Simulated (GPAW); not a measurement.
# S K edges of CaS, MoS2 and HfS2

What does the S K edge say about the empty states of the neighbours?

Each spectrum comes from a core-hole supercell calculation (GPAW, PBE, full core hole (charged cell), supercells with 5.5 to 7.1 Å between holes, Gaussian full width 0.9 eV up to 4 eV, rising linearly to 3.5 eV at 25 eV, without spin-orbit coupling). Logs are left out.

The database entry behind the starting cell differs from later determinations by our own check (0.1 to 0.3 % short, probably kX units), so it need not match the best structure at ambient conditions.

### 1. The absorbers

| crystal | absorber's surroundings | own zero (eV) | rising edge (eV) | first and strongest maxima up to 24 eV above its own zero, eV (height) |
| --- | --- | --- | --- | --- |
| CaS (Oldhamite, Fm-3m) | 6 Ca at 2.84 Å (octahedral, site symmetry m-3m) | 2466.1 | 2468.1 | 3.1 eV (2.43), 4.7 eV (1.80), 7.3 eV (2.18) and 16.1 eV (1.23) |
| MoS2 (R3m) | 3 Mo at 2.39 Å (pyramidal, site symmetry 3m) | 2466.7 | 2466.5 | 0.6 eV (3.77), 2.4 eV (1.35), 10.4 eV (1.21) and 20.0 eV (1.16) |
| HfS2 (P-3m1) | 3 Hf at 2.54 Å (pyramidal, site symmetry 3m) | 2465.5 | 2466.2 | 1.1 eV (0.85), 2.2 eV (1.09), 4.1 eV (2.04), 6.5 eV (1.33) and 9.4 eV (1.55) |

The rising edge is the photon energy at which the scaled intensity first reaches 0.6 (total-energy differences plus the lowest empty eigenvalue of the charged cell, less 16.9 eV, the free-atom term for the hole's spin); it carries a common error. Such values are good to a few eV.

### 2. The spectra

Energy from 2465.5 eV, the lowest zero; each curve has a mean of 1 over its first 20 eV:

```tsv
E (eV)	CaS	MoS2	HfS2
-2.00	0.00	0.00	0.00
-1.25	0.00	0.00	0.00
-0.50	0.00	0.00	0.03
0.25	0.00	0.01	0.31
1.00	0.11	1.01	0.85
1.75	0.37	3.77	0.82
2.50	0.59	1.76	0.92
3.25	1.67	1.30	0.58
4.00	2.07	1.05	1.98
4.75	1.36	0.12	1.38
5.50	1.68	0.04	1.02
6.25	0.85	0.20	1.28
7.00	1.28	0.41	1.16
7.75	2.12	0.76	0.97
8.50	1.76	0.96	1.29
9.25	0.85	1.00	1.54
10.00	0.42	1.08	1.45
10.75	0.34	1.16	1.14
11.50	0.60	1.21	0.84
12.25	0.80	1.17	0.66
13.00	0.74	1.11	0.62
13.75	0.71	1.01	0.71
14.50	0.77	0.87	0.83
15.25	0.92	0.79	0.90
16.00	1.12	0.76	0.91
16.75	1.23	0.71	0.92
17.50	1.11	0.68	0.93
18.25	0.90	0.77	0.93
19.00	0.80	0.93	0.94
19.75	0.84	1.08	0.95
20.50	0.91	1.15	0.94
21.25	0.93	1.16	0.89
22.00	0.91	1.14	0.81
22.75	0.90	1.10	0.76
23.50	0.98	1.05	0.75
24.25	1.19	0.98	0.77
25.00	1.47	0.91	0.80
25.75	1.69	0.84	0.83
26.50	1.73	0.80	0.84
27.25	1.57	0.79	0.84
28.00	1.30	0.80	0.86
28.75	1.03	0.83	0.90
```

### 3. Reading

After the best relative shift (up to 4 eV allowed) the most alike pair, HfS2 (P-3m1) and CaS (Oldhamite, Fm-3m), differs by 38 % r.m.s., the least alike, HfS2 (P-3m1) and MoS2 (R3m), by 58 %. Between 0 and 20 eV on the axis shown, these two part most near 1.8 eV, where MoS2 (R3m) is higher by 2.9. The rising edges span 1.9 eV, lowest for HfS2 (P-3m1). For CaS (Oldhamite, Fm-3m): a K edge sees empty p states on the absorber. For MoS2 (R3m): a K edge sees empty p states; the first features are S p mixed into the empty d states of the Mo neighbours, and the broad ones above probably into the cations' higher empty bands. For HfS2 (P-3m1): a K edge sees empty p states; the first features are S p mixed into the empty d states of the Hf neighbours, and the broad ones above probably into the cations' higher empty bands.

 Lifetime broadening is put in by hand, and intensities beyond about 20 eV depend on it. Meshes are coarse enough for small ripples in CaS (Oldhamite, Fm-3m), MoS2 (R3m) and HfS2 (P-3m1). Some cells keep the holes under 6.5 Å apart, so shapes are probably not fully converged. MoS2 (R3m) has several inequivalent sites of the absorber; only the listed one is shown, while a measurement adds them all. The structures are entries of the Crystallography Open Database and the Materials Project (computed), used as given.

Wall times in the study that this comes from, which may hold more runs than are used here (GPAW, PBE, cutoff 430 eV), on shared hosts:

| run | formula | atoms | k-mesh | spectrum's k-mesh | empty bands | core hole | hardware | runs | wall time |
| --- | --- | --- | --- | --- | --- | --- | --- | --- | --- |
| SCF | HfS2 | 3 | 8×8×4 | – | – | – | 4 MPI ranks of Intel Xeon Platinum 8259CL at 2.50GHz (Skylake/Cascade Lake) | 1 | 17 s |
| SCF | HfS2 | 12 | 3×3×3 | – | – | – | 4 MPI ranks of Intel Xeon Platinum 8259CL at 2.50GHz (Skylake/Cascade Lake) | 1 | 59 s |
| core-level spectrum | HfS2 | 12 | 3×3×3 | 3×3×3 | 188 | FCH | 4 MPI ranks of Intel Xeon Platinum 8259CL at 2.50GHz (Skylake/Cascade Lake) | 1 | 4.1 min |
| SCF | MoS2 | 3 | 9×9×9 | – | – | – | 4 MPI ranks of Intel Xeon Platinum 8581C at 2.30GHz (Emerald Rapids) | 1 | 31 s |
| SCF | MoS2 | 9 | 4×4×3 | – | – | – | 4 MPI ranks of Intel Xeon Platinum 8581C at 2.30GHz (Emerald Rapids) | 5 | 18 to 20 s each |
| core-level spectrum | MoS2 | 9 | 4×4×3 | 5×5×4 | 113 | FCH | 4 MPI ranks of Intel Xeon Platinum 8581C at 2.30GHz (Emerald Rapids) | 1 | 80 s |
| SCF | CaS | 2 | 8×8×8 | – | – | – | 4 MPI ranks of Intel Xeon Platinum 8488C (Sapphire Rapids) | 1 | 5.3 s |
| SCF | CaS | 8 | 3×3×3 | – | – | – | 4 MPI ranks of Intel Xeon Platinum 8488C (Sapphire Rapids) | 1 | 6.7 s |
| core-level spectrum | CaS | 8 | 3×3×3 | 4×4×4 | 112 | FCH | 4 MPI ranks of Intel Xeon Platinum 8488C (Sapphire Rapids) | 1 | 23 s |

[Logs are printed without paths, hosts, clocks, repeated set-up lines and the standing remarks that a program may print on its own settings, such as how far it seeks lower states.]

[Hosts, paths, dates, database ids (printed as entryN), source tags and the programs' standing remarks are cut or masked in the printed files.]
